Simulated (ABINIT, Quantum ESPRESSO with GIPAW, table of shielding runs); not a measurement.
# TlCl in space group Pm-3m: GIPAW and the converse approach side by side, part 2 of 2

How well do two plane-wave methods agree on the shieldings of TlCl in space group Pm-3m?

ABINIT 10.8.3 and Quantum ESPRESSO with GIPAW.

So far: Set-up; GIPAW: ground state; GIPAW: response.

The database entry behind the starting cell differs from later determinations by our own check (0.1 to 0.3 % short, probably kX units), so it need not match the best structure at ambient conditions.

### Step 4. Converse method: dipole on Tl1; PBE, zora 0, 25 Ha, 6×6×6 (shifted)

Level of this step: DFT, PBE, plane-wave PAW (JTH 2.0), scalar-relativistic datasets, non-relativistic dipole terms (zora 0), shielding from the orbital moment that a nuclear dipole induces (ABINIT).

A nuclear dipole of one atomic unit is put on one atom. The ground state with the dipole is followed by the k-derivatives of the wave functions, and the induced orbital moment, with its sign turned, is the shielding tensor applied to the dipole's direction; the site's symmetry gives the rest. The dipole breaks time reversal, so the whole zone is sampled. JTH 2.0 datasets hold the cores' Lamb term.

run.abi

```
ndtset 2
acell 3*1.0 Angstrom
rprim
  3.83400000 0.00000000 0.00000000
  0.00000000 3.83400000 0.00000000
  0.00000000 0.00000000 3.83400000
natom 2
ntypat 2
znucl 81 17
typat 1 2
xred
  0.00000000 0.00000000 0.00000000
  0.50000000 0.50000000 0.50000000
pseudos "Tl_PBE_JTH.xml, Cl_PBE_JTH.xml"
ecut 25
pawecutdg 50
pawovlp -1
kptopt 3
ngkpt 6 6 6
nshiftk 1
shiftk 0.5 0.5 0.5
nband 10
occopt 1
nsym 1
symmorphi 0
istwfk *1
chkprim 0
chksymbreak 0
chksymtnons 0
optforces 0
optstress 0
pawcpxocc 2
usexcnhat 0
paral_atom 0
paral_kgb 0
prtden 0
prteig 0
prtebands 0
prtgsr 0
natnd 1
iatnd 1
atndlist 1 0 0
tolvrs1 1d-11
nstep1 50
rfddk2 1
rfdir2 1 1 1
iscf2 -3
getwfk2 -1
orbmag2 2
tolwfr2 1d-18
nstep2 30
prtwf2 0
```

Run with:

```console
$ abinit run.abi > log
```

Numbers of over 12 decimals in the logs are rounded to 6 here.

What it wrote:

```text
DATASET    1 : space group P1 (#  1); Bravais aP (primitive triclinic)
[...]
Values of the parameters that define the memory need for DATASET  1.
     intxc =       0    ionmov =       0      iscf =      17    lmnmax =      18
     lnmax =       6     mgfft =      36  mpssoang =       3    mqgrid =    3001
     natom =       2  nloc_mem =       2    nspden =       1   nspinor =       1
    nsppol =       1      nsym =       1    n1xccc =       1    ntypat =       2
    occopt =       1   xclevel =       2
       mpw =        2284          nfft =       46656          nkpt =         216
 PAW method is used; the additional fine FFT grid is defined by:
   mgfftf=        48    nfftf =    110592
[...]
DATASET    2 : space group P1 (#  1); Bravais aP (primitive triclinic)
[...]
Values of the parameters that define the memory need for DATASET  2 (RF).
     intxc =       0      iscf =      -3    lmnmax =      18     lnmax =       6
     mgfft =      36  mpssoang =       3    mqgrid =    3001     natom =       2
  nloc_mem =       2    nspden =       1   nspinor =       1    nsppol =       1
      nsym =       1    n1xccc =       1    ntypat =       2    occopt =       1
   xclevel =       2
      nfft =       46656          nkpt =         216
[...]
acell      1.8897261259E+00  1.8897261259E+00  1.8897261259E+00 Bohr
              amu      2.04383300E+02  3.54527000E+01
         atndlist      1.0000000000E+00  0.0000000000E+00  0.0000000000E+00
[...]
ecut      2.50000000E+01 Hartree
           getwfk1          0
           getwfk2         -1
            iatnd        1    0
             iscf1         17
             iscf2         -3
              ixc     -101130
           jdtset        1    2
     [kpt list left out]
           kptopt           3
         kptrlatt        6    0    0      0    6    0      0    0    6
[...]
natnd           1
            natom           2
            nband          10
           ndtset           2
            ngfft          36      36      36
          ngfftdg          48      48      48
             nkpt         216
            nstep1         50
            nstep2         30
             nsym           1
           ntypat           2
        nucdipmom      1.0000000000E+00  0.0000000000E+00  0.0000000000E+00
[...]
occ      2.000000  2.000000  2.000000  2.000000  2.000000  2.000000
[...]
optforces           0
        optstress           0
           orbmag1          0
           orbmag2          2
        pawcpxocc           2
        pawecutdg      5.00000000E+01 Hartree
          pawovlp     -1.0000000000E+00
[...]
rfddk1          0
            rfddk2          1
            rprim      3.8340000000E+00  0.0000000000E+00  0.0000000000E+00
[...]
shiftk      5.00000000E-01  5.00000000E-01  5.00000000E-01
          spgroup           1
        symmorphi           0
           tolvrs1     1.00000000E-11
           tolvrs2     0.00000000E+00
           tolwfr1     0.00000000E+00
           tolwfr2     1.00000000E-18
            typat      1  2
        usexcnhat           0
           useylm           1
     [wtk list left out]
[...]
xred      0.0000000000E+00  0.0000000000E+00  0.0000000000E+00
[...]
znucl       81.00000   17.00000
[...]
dimensions: {natom: 2, nkpt: 216, mband: 10, nsppol: 1, nspinor: 1, nspden: 1, mpw: 2284, }
cutoff_energies: {ecut:  25.0, pawecutdg:  50.0, }
electrons: {nelect:   2.00000000E+01, charge:   0.00000000E+00, occopt:   1.00000000E+00, tsmear:   1.00000000E-02, }
[...]
Unit cell volume ucvol=  3.8032330E+02 bohr^3
[...]
Coarse grid specifications (used for wave-functions):
[...]
Fine grid specifications (used for densities):
[...]
5.47132859E+02                                ecore*ucvol(ha*bohr**3)
[...]
solver: {iscf: 17, nstep: 50, nline: 4, wfoptalg: 10, }
tolerances: {tolvrs: 1.00E-11, }
[...]
ETOT  1  -64.693894190149    -6.469E+01 5.195E+00 1.593E+01
 ETOT  2  -66.564046063321    -1.870E+00 5.022E-01 2.779E+01
 ETOT  3  -66.480345905340     8.370E-02 3.634E-02 1.127E+01
 ETOT  4  -66.461766968680     1.858E-02 2.388E-03 5.665E+00
 ETOT  5  -66.457112633436     4.654E-03 4.709E-04 4.518E+00
 ETOT  6  -66.442520298607     1.459E-02 2.199E-03 2.276E+00
 ETOT  7  -66.435541019630     6.979E-03 1.380E-03 7.113E-01
 ETOT  8  -66.432972368222     2.569E-03 5.888E-04 4.095E-02
 ETOT  9  -66.432869671714     1.027E-04 1.091E-04 5.650E-03
 ETOT 10  -66.432925012989    -5.534E-05 1.673E-05 1.534E-02
 ETOT 11  -66.432876306958     4.871E-05 8.601E-06 1.316E-04
 ETOT 12  -66.432878172295    -1.865E-06 5.745E-07 3.880E-06
 ETOT 13  -66.432878228258    -5.596E-08 2.419E-08 1.410E-06
 ETOT 14  -66.432878233285    -5.027E-09 1.817E-09 3.191E-07
 ETOT 15  -66.432878232822     4.629E-10 8.939E-10 7.113E-08
 ETOT 16  -66.432878233176    -3.537E-10 1.288E-10 2.289E-09
 ETOT 17  -66.432878233184    -8.043E-12 1.509E-11 8.167E-10
[...]
f-sum rule ratio=    6.9105527550E-01
 Expectation of eigenvalue derivatives (hartree) for nkpt= 216  k points:
  (in case of degenerate eigenvalues, averaged derivative)
 [levels by k-point left out]

 Nine components of 2nd-order total energy (hartree) are
 1,2,3: 0th-order hamiltonian combined with 1st-order wavefunctions
     kin0=   2.59289766E+01 eigvalue=   1.70985948E-01  local=  -2.04096957E+01  nclr dpl0=  -1.01483288E-07
 4,5,6: 1st-order hamiltonian combined with 1st and 0th-order wfs
     kin1=  -2.07888547E+01  Hartree=   0.00000000E+00     xc=   0.00000000E+00  nclr dpl1=   0.00000000E+00
 7,8,9: eventually, occupation + non-local contributions
    edocc=   0.00000000E+00     enl0=   9.19000262E+00   enl1=  -9.23717677E+00
 10: eventually, PAW "on-site" Hxc contribution: epaw1=   0.00000000E+00
 1-10 gives the relaxation energy (to be shifted if some occ is /=2.0)
   erelax=  -1.51457621E+01
 11 Contribution from 1st-order change of wavefunctions overlap
 eovl1 =  -1.32746345E-01
  No Ewald or frozen-wf contrib.: the relaxation energy is the total one
 2DEtotal=   -0.1514576206E+02 Ha. Also 2DEtotal=   -0.412137181465E+03 eV
    (  non-var. 2DEtotal :   -1.5145762059E+01 Ha)
[...]
symkpt : not enough symmetry to change the number of k points.

 Initialisation of the first-order wave-functions :
  ireadwf=   0
[...]
solver: {iscf: -3, nstep: 30, nline: 4, wfoptalg: 10, }
tolerances: {tolwfr: 1.00E-18, }
[...]
At SCF step   21   max residual=  9.99E-19 < tolwfr=  1.00E-18 =>converged.
[...]
----iterations are completed or convergence reached----
[...]
f-sum rule ratio=    6.9105523698E-01
 Expectation of eigenvalue derivatives (hartree) for nkpt= 216  k points:
  (in case of degenerate eigenvalues, averaged derivative)
 [levels by k-point left out]

 Nine components of 2nd-order total energy (hartree) are
 1,2,3: 0th-order hamiltonian combined with 1st-order wavefunctions
     kin0=   2.59290315E+01 eigvalue=   1.70962399E-01  local=  -2.04097542E+01  nclr dpl0=  -5.00014701E-08
 4,5,6: 1st-order hamiltonian combined with 1st and 0th-order wfs
     kin1=  -2.07888535E+01  Hartree=   0.00000000E+00     xc=   0.00000000E+00  nclr dpl1=  -2.25671809E-10
 7,8,9: eventually, occupation + non-local contributions
    edocc=   0.00000000E+00     enl0=   9.19003128E+00   enl1=  -9.23718170E+00
 10: eventually, PAW "on-site" Hxc contribution: epaw1=   0.00000000E+00
 1-10 gives the relaxation energy (to be shifted if some occ is /=2.0)
   erelax=  -1.51457643E+01
 11 Contribution from 1st-order change of wavefunctions overlap
 eovl1 =  -1.32746685E-01
  No Ewald or frozen-wf contrib.: the relaxation energy is the total one
 2DEtotal=   -0.1514576429E+02 Ha. Also 2DEtotal=   -0.412137242072E+03 eV
    (  non-var. 2DEtotal :   -1.5145764288E+01 Ha)
[...]
symkpt : not enough symmetry to change the number of k points.

 Initialisation of the first-order wave-functions :
  ireadwf=   0
[...]
solver: {iscf: -3, nstep: 30, nline: 4, wfoptalg: 10, }
tolerances: {tolwfr: 1.00E-18, }
[...]
ETOT 12  -15.145764201879     -1.882E-11 4.833E-12 0.000E+00
 ETOT 13  -15.145764201881     -2.682E-12 6.709E-13 0.000E+00
 ETOT 14  -15.145764201882     -4.157E-13 1.392E-13 0.000E+00
 ETOT 15  -15.145764201882     -1.137E-13 1.946E-14 0.000E+00
 ETOT 16  -15.145764201882      1.421E-14 4.041E-15 0.000E+00
 ETOT 17  -15.145764201882      9.059E-14 5.673E-16 0.000E+00
 ETOT 18  -15.145764201882     -9.059E-14 1.178E-16 0.000E+00
 ETOT 19  -15.145764201882      3.553E-14 1.659E-17 0.000E+00
 ETOT 20  -15.145764201882      2.665E-14 3.443E-18 0.000E+00
 ETOT 21  -15.145764201882     -7.105E-15 9.991E-19 0.000E+00

 At SCF step   21   max residual=  9.99E-19 < tolwfr=  1.00E-18 =>converged.
[...]
----iterations are completed or convergence reached----
[...]
f-sum rule ratio=    6.9105523379E-01
 Expectation of eigenvalue derivatives (hartree) for nkpt= 216  k points:
  (in case of degenerate eigenvalues, averaged derivative)
 [levels by k-point left out]

 Nine components of 2nd-order total energy (hartree) are
 1,2,3: 0th-order hamiltonian combined with 1st-order wavefunctions
     kin0=   2.59290312E+01 eigvalue=   1.70962420E-01  local=  -2.04097539E+01  nclr dpl0=  -5.00014597E-08
 4,5,6: 1st-order hamiltonian combined with 1st and 0th-order wfs
     kin1=  -2.07888534E+01  Hartree=   0.00000000E+00     xc=   0.00000000E+00  nclr dpl1=  -2.25723796E-10
 7,8,9: eventually, occupation + non-local contributions
    edocc=   0.00000000E+00     enl0=   9.19003113E+00   enl1=  -9.23718162E+00
 10: eventually, PAW "on-site" Hxc contribution: epaw1=   0.00000000E+00
 1-10 gives the relaxation energy (to be shifted if some occ is /=2.0)
   erelax=  -1.51457642E+01
 11 Contribution from 1st-order change of wavefunctions overlap
 eovl1 =  -1.32746685E-01
  No Ewald or frozen-wf contrib.: the relaxation energy is the total one
 2DEtotal=   -0.1514576420E+02 Ha. Also 2DEtotal=   -0.412137239688E+03 eV
    (  non-var. 2DEtotal :   -1.5145764201E+01 Ha)
[...]
Orbital magnetic moment computed with DFPT derivative wavefunctions

 Orbital magnetic moment, Cartesian directions :
 -9.37539487E-03 -3.04284647E-09  1.57377075E-09

 Chern vector, Cartesian directions :
 -8.31083220E-07 -1.14247152E-11  6.54221381E-11

 Orbital magnetic moment, term-by-term breakdown :
     rho(1) CC :  -5.63077493E-03  6.36134847E-10  2.11584866E-09
    rho(1) VV1 :  -1.20011091E-04  8.44525631E-10  6.63612499E-10
    rho(1) VV2 :   7.61410907E-07 -7.74725014E-11 -7.66913967E-11
     rho(0) NL :   2.62487525E-03 -1.77384789E-09 -1.50145894E-09
   <L_R> terms :   4.76768192E-03 -2.67218568E-09  3.72455662E-10
 <A0.An> terms :  -1.43739938E-04 -8.90267422E-16  4.26553223E-15
    Lamb terms :  -1.08741875E-02  0.00000000E+00  0.00000000E+00
 Chern vector, term-by-term breakdown :
  Ch CC :  -1.25260452E-07 -5.31499743E-12  7.18857120E-11
 Ch vv1 :  -7.05822768E-07 -6.10971780E-12 -6.46357392E-12
 Ch vv2 :   8.80120172E-22 -6.03898591E-21  9.71976684E-21
[...]
---- first-order wavefunction calculations are completed ----

 respfn : d/dk was computed, but no 2DTE, so no DDB output.

== END DATASET(S) ==

[key lines of the parts left out:]
Total energy DC (eV): -5.63482429674756E+05
```

Along the dipole the shielding is 9375.4 ppm. The Chern vector, which should vanish, has length 8.3e-07. In mesh series on salts like this, lengths over 2.5e-7 went with errors from several ppm on light ions to many hundreds on heavy ones, so the run counts as not converged.

### Step 5. Converse method: dipole on Tl1; PBE, zora 0, 25 Ha, 4×4×4 (shifted)

Against the first converse run the mesh is changed, to see how fast the orbital moment converges.

Edit run.abi of step 4 so:

```diff
@@ -18,3 +18,3 @@
 kptopt 3
-ngkpt 6 6 6
+ngkpt 4 4 4
 nshiftk 1
```

Run with:

```console
$ abinit run.abi > log
```

What it wrote:

```text
[... set-up and SCF cycles left out ...]

 Orbital magnetic moment computed with DFPT derivative wavefunctions

 Orbital magnetic moment, Cartesian directions :
 -9.35484052E-03  8.80071164E-09 -2.63509988E-09

 Chern vector, Cartesian directions :
  1.30602919E-06 -7.38585529E-11  3.45933382E-11

 Orbital magnetic moment, term-by-term breakdown :
     rho(1) CC :  -5.60861517E-03 -1.33018619E-09  5.61944562E-10
    rho(1) VV1 :  -1.21413424E-04  1.06142116E-08 -4.30287836E-09
    rho(1) VV2 :   7.83432465E-07 -1.05270622E-11 -1.28336865E-10
     rho(0) NL :   2.62467389E-03 -2.70913396E-10 -1.03354764E-09
   <L_R> terms :   4.76765881E-03 -2.01923467E-10  2.26771996E-09
 <A0.An> terms :  -1.43740560E-04  5.01800763E-14 -1.53930214E-15
    Lamb terms :  -1.08741875E-02  0.00000000E+00  0.00000000E+00
 Chern vector, term-by-term breakdown :
  Ch CC :   2.00944136E-06  4.36276182E-12  2.22615471E-12
 Ch vv1 :  -7.03412178E-07 -7.82213162E-11  3.23671834E-11
 Ch vv2 :   1.07401131E-20  1.54675475E-18  8.40063097E-20
[...]
---- first-order wavefunction calculations are completed ----

 respfn : d/dk was computed, but no 2DTE, so no DDB output.

== END DATASET(S) ==
```

Along the dipole the shielding is 9354.8 ppm. The Chern vector, which should vanish, has length 1.3e-06. In mesh series on salts like this, lengths over 2.5e-7 went with errors from several ppm on light ions to many hundreds on heavy ones, so the run counts as not converged.

### Step 6. Converse method: dipole on Tl1; PBE, zora 3, 25 Ha, 4×4×4 (shifted)

Against a zora 0 run on the same mesh, two-component wave functions with spin-orbit coupling and the ZORA dipole terms are switched on, to see what they add.

Edit run.abi of step 5 so:

```diff
@@ -21,4 +21,6 @@
 shiftk 0.5 0.5 0.5
-nband 10
+nband 20
 occopt 1
+zora 3
+nspinor 2
 nsym 1
```

Run with:

```console
$ abinit run.abi > log
```

What it wrote:

```text
[... set-up and SCF cycles left out ...]

 Orbital magnetic moment computed with DFPT derivative wavefunctions

 Orbital magnetic moment, Cartesian directions :
 -1.00763352E-02 -7.63391983E-11 -3.09206960E-09

 Chern vector, Cartesian directions :
 -2.19994870E-05 -1.98354555E-12 -8.65077215E-12

 Orbital magnetic moment, term-by-term breakdown :
     rho(1) CC :  -2.77182569E-03  9.20771591E-11 -8.36206550E-10
    rho(1) VV1 :  -1.77968436E-04  1.04993879E-09  6.52651701E-10
    rho(1) VV2 :   3.88552500E-06 -9.25047129E-11  2.20124621E-12
     rho(0) NL :  -6.91502606E-04 -1.20385723E-09 -4.83614071E-10
   <L_R> terms :   4.57892923E-03  7.80086781E-11 -2.42708882E-09
 <A0.An> terms :  -1.43665735E-04 -1.88432180E-15 -1.31054996E-14
    Lamb terms :  -1.08741875E-02  0.00000000E+00  0.00000000E+00
 Chern vector, term-by-term breakdown :
  Ch CC :  -2.14949678E-05  5.36538721E-12 -4.44843428E-12
 Ch vv1 :  -5.04519144E-07 -7.34893276E-12 -4.20233787E-12
 Ch vv2 :  -7.94093388E-22 -1.66543305E-22 -1.66511435E-22
[...]
---- first-order wavefunction calculations are completed ----

 respfn : d/dk was computed, but no 2DTE, so no DDB output.

== END DATASET(S) ==
```

Along the dipole the shielding is 10076.3 ppm. The Chern vector, which should vanish, has length 2.2e-05. In mesh series on salts like this, lengths over 2.5e-7 went with errors from several ppm on light ions to many hundreds on heavy ones, so the run counts as not converged.

### Step 7. All levels side by side

The runs with the dipole on the other atom differ from those above in iatnd alone.

| level | dipole on | shielding along it (ppm) | Chern vector |
| --- | --- | --- | --- |
| PBE, zora 0, 25 Ha, 6×6×6 (shifted) | Tl1 | 9375.4 | 8.3e-07 |
| PBE, zora 0, 25 Ha, 6×6×6 (shifted) | Cl2 | 649.5 | 2.4e-06 |
| PBE, zora 0, 25 Ha, 4×4×4 (shifted) | Tl1 | 9354.8 | 1.3e-06 |
| PBE, zora 0, 25 Ha, 4×4×4 (shifted) | Cl2 | 812.0 | 9.9e-06 |
| PBE, zora 3, 25 Ha, 4×4×4 (shifted) | Tl1 | 10076.3 | 2.2e-05 |
| PBE, zora 3, 25 Ha, 4×4×4 (shifted) | Cl2 | 815.6 | 9.6e-06 |

Isotropic shieldings in ppm, all without the macroscopic shape term. Core time is summed over the runs of a row, on shared hosts.

| method | functional | relativity | cutoff | mesh | core time | σ Tl1 | σ Cl2 |
| --- | --- | --- | --- | --- | --- | --- | --- |
| GIPAW (in doubt) | PBE | scalar | 55 Ry | 6×6×6 | 9.9 min | 9383.4 | 543.9 |
| converse (too coarse for a site) | PBE | zora 0 | 25 Ha | 6×6×6, shifted | – | 9375.4 | 649.5 |
| converse (too coarse for a site) | PBE | zora 0 | 25 Ha | 4×4×4, shifted | – | 9354.8 | 812.0 |
| converse (too coarse for a site) | PBE | zora 3 | 25 Ha | 4×4×4, shifted | – | 10076.3 | 815.6 |

### Step 8. Summary of results

```
σ_iso of 205Tl (Tl1), GIPAW, in doubt                 : 9383.4 ppm
σ_iso of 205Tl (Tl1), converse, zora 0, not converged : 9375.4 ppm
σ_iso of 35Cl (Cl2), GIPAW, in doubt                  : 543.9 ppm
σ_iso of 35Cl (Cl2), converse, zora 0, not converged  : 649.5 ppm
```

In words: On the finest mesh the Chern vector is over 2.5e-7 for the dipole on Cl2 and Tl1, so the converse value there is not converged with mesh or cutoff. The converse values lie -8.0 ppm (Tl1) and +105.6 ppm (Cl2) from GIPAW's, which are in doubt themselves. GIPAW's own mesh and cutoff were not varied. From mesh 4×4×4, shifted to 6×6×6, shifted the converse values move by +20.5 ppm (Tl1) and -162.5 ppm (Cl2). Going from zora 0 to zora 3 on the same mesh moves Tl1 by +721.5 ppm and Cl2 by +3.6 ppm. These runs aren't converged for every site and their mesh errors needn't cancel: the change is no larger than three times the last mesh step on Cl2, so there it can't be told from mesh error. That step holds the scalar ZORA dipole terms as well as spin-orbit coupling, for the valence alone: the frozen cores keep their Lamb term, so their own relativistic and spin response, hundreds to thousands of ppm on an atom as heavy as Tl, is missing. The spin response has no exchange-correlation kernel (nspden 1). The GIPAW run fails our soundness test (its mesh may be too coarse for these ions, by the f-sum rule or their weight), so its values are no yardstick here and agreement or difference proves little. This build of gipaw.x prints that it isn't audited and that its numbers are no references by themselves. Atoms are fixed at the given structure, with no thermal motion. The shape term of a sphere, left out, would add about 14 ppm to every shielding, by GIPAW's valence susceptibility.

[Banner, clock, file and dataset-listing lines were taken out of the logs.]

[Logs are printed without paths, hosts, clocks, repeated set-up lines and the standing remarks that a program may print on its own settings, such as how far it seeks lower states.]

[Hosts, paths, dates, database ids (printed as entryN), source tags and the programs' standing remarks are cut or masked in the printed files.]

[This study's Quantum ESPRESSO runs used a patched development version (8.0dev).]
